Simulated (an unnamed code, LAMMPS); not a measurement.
**What do other settings change for Li+ triflate in propylene carbonate and dimethoxyethane at 330 K (166 atoms)?**

Density of this cell: 1.12 g/cm³. The cell holds 166 atoms: 42 C, 30 O, 84 H, 2 S, 6 F and 2 Li. Its edges and angles: a = 12.334 Å, b = 12.334 Å, c = 12.334 Å, α = 90.0°, β = 90.0°, γ = 90.0°. 4 propylene carbonate, 6 dimethoxyethane, 2 Li+, 2 triflate placed at random, at 1.12 g/cm³; overlaps pushed apart, then 10 ps at 550 K with Joung-Cheatham ions (J. Phys. Chem. B 112, 9020 (2008)); MMFF94 bonds, angles, torsions, charges and radii (Halgren, J. Comput. Chem. 17, 490 (1996)) in harmonic and 12-6 forms; charges of ions scaled by 0.8. Snapshot after 30 ps at 330 K and fixed volume.

Geometry: as built.

Reference run: Kohn-Sham DFT, PBE+D3(BJ), PAW (set soft_2), plane waves (unnamed code), cutoff 420 eV, Γ point, fixed occupations.

```
r.m.s. force component                           : 0.8798 eV/Å
pressure                                         : 1.232 GPa
gap (highest filled to lowest empty level) : 3.976 eV
SCF cycles                                       : 11
time                                             : 13 s on 8 threads of Intel Xeon Platinum 8488C (Sapphire Rapids), shared host
```

**Question.** The same geometry is run again with each of these changes. How far do the results move, and how long does each run take?
- support functions low
- norm-conserving potentials (1320 eV)
- cutoff 500 eV
- functional HSE06+D3(BJ)
- rPW86 exchange with PBE correlation+rVV10
- k-mesh 2×2×2
- functional BLYP+D3(BJ)
- functional LDA (no dispersion)

Differences are against the plane-wave reference (Kohn-Sham DFT, PBE+D3(BJ), PAW (set soft_2), plane waves), whose r.m.s. force component is 0.880 eV/Å. Energies are set beside the reference only for runs with its functional, potentials and electron count. The program adds a Pulay correction for the finite basis to its stress, so pressure follows the cutoff otherwise than in a code without one. Times are for 8 threads of Intel Xeon Platinum 8488C (Sapphire Rapids), shared host. The reference's time includes grids, which some other runs skip.

| run | Δ force, r.m.s. (meV/Å) | share of r.m.s. force (%) | Δ energy (meV/atom) | Δ pressure (GPa) | Δ gap (eV) | cycles | time | host memory (GiB) |
| --- | --- | --- | --- | --- | --- | --- | --- | --- |
| reference | - | - | - | - | - | 11 | 13 s | 2.7 |
| support functions low | 5.78 | 0.657 | -4.60 | -0.0255 | -8.0e-4 | 17 | 98 s | 3.7 |
| norm-conserving potentials (1320 eV) | 18.4 | 2.09 | - | 0.0097 | -0.0088 | 16 | 76 s | 10 |
| cutoff 500 eV | 4.46 | 0.507 | -3.12 | -0.0125 | -5.0e-4 | 11 | 14 s | 3.2 |
| functional HSE06+D3(BJ) | 305 | 34.6 | - | -2.78 | 1.88 | 19 | 2.6 min | 5.9 |
| rPW86 exchange with PBE correlation+rVV10 | 130 | 14.8 | - | 0.608 | -0.0321 | 11 | 25 s | 3.2 |
| k-mesh 2×2×2 | 0.796 | 0.0905 | -0.178 | -1.0e-4 | -5.0e-4 | 11 | 2 min | 12 |
| functional BLYP+D3(BJ) | 144 | 16.3 | - | 0.345 | 0.0159 | 14 | 20 s | 2.7 |
| functional LDA (no dispersion) | 314 | 35.7 | - | -2.28 | -0.156 | 11 | 12 s | 2.5 |

Among the changes of functional, dispersion, potentials or spin set against this reference, functional LDA (no dispersion) moves the forces most, by 314 meV/Å r.m.s. (36 %). Among numerical settings the force difference runs from 0.80 meV/Å (k-mesh 2×2×2) to 5.8 meV/Å (support functions low). At 166 atoms the run with support functions low takes roughly 7.6 times the time of plane waves (whose run also made extra analyses, so the like-for-like ratio is larger), in 17 SCF cycles against 11. Differences between support functions and plane waves include what basis error the plane-wave run still has. The gap changes by +1.88 eV with HSE06 (besides, the parameters of the dispersion term change with the functional). 

[Logs are printed without paths, hosts, clocks, repeated set-up lines and the standing remarks that a program may print on its own settings, such as how far it seeks lower states.]

[Hosts, paths, dates, database ids (printed as entryN), source tags and the programs' standing remarks are cut or masked in the printed files.]

[The MMFF94 radii named for the starting cell were scaled by 0.96; in molecules described by MMFF94, hydrogen bound to N, O or S took a small fixed 12-6 site in their place.]
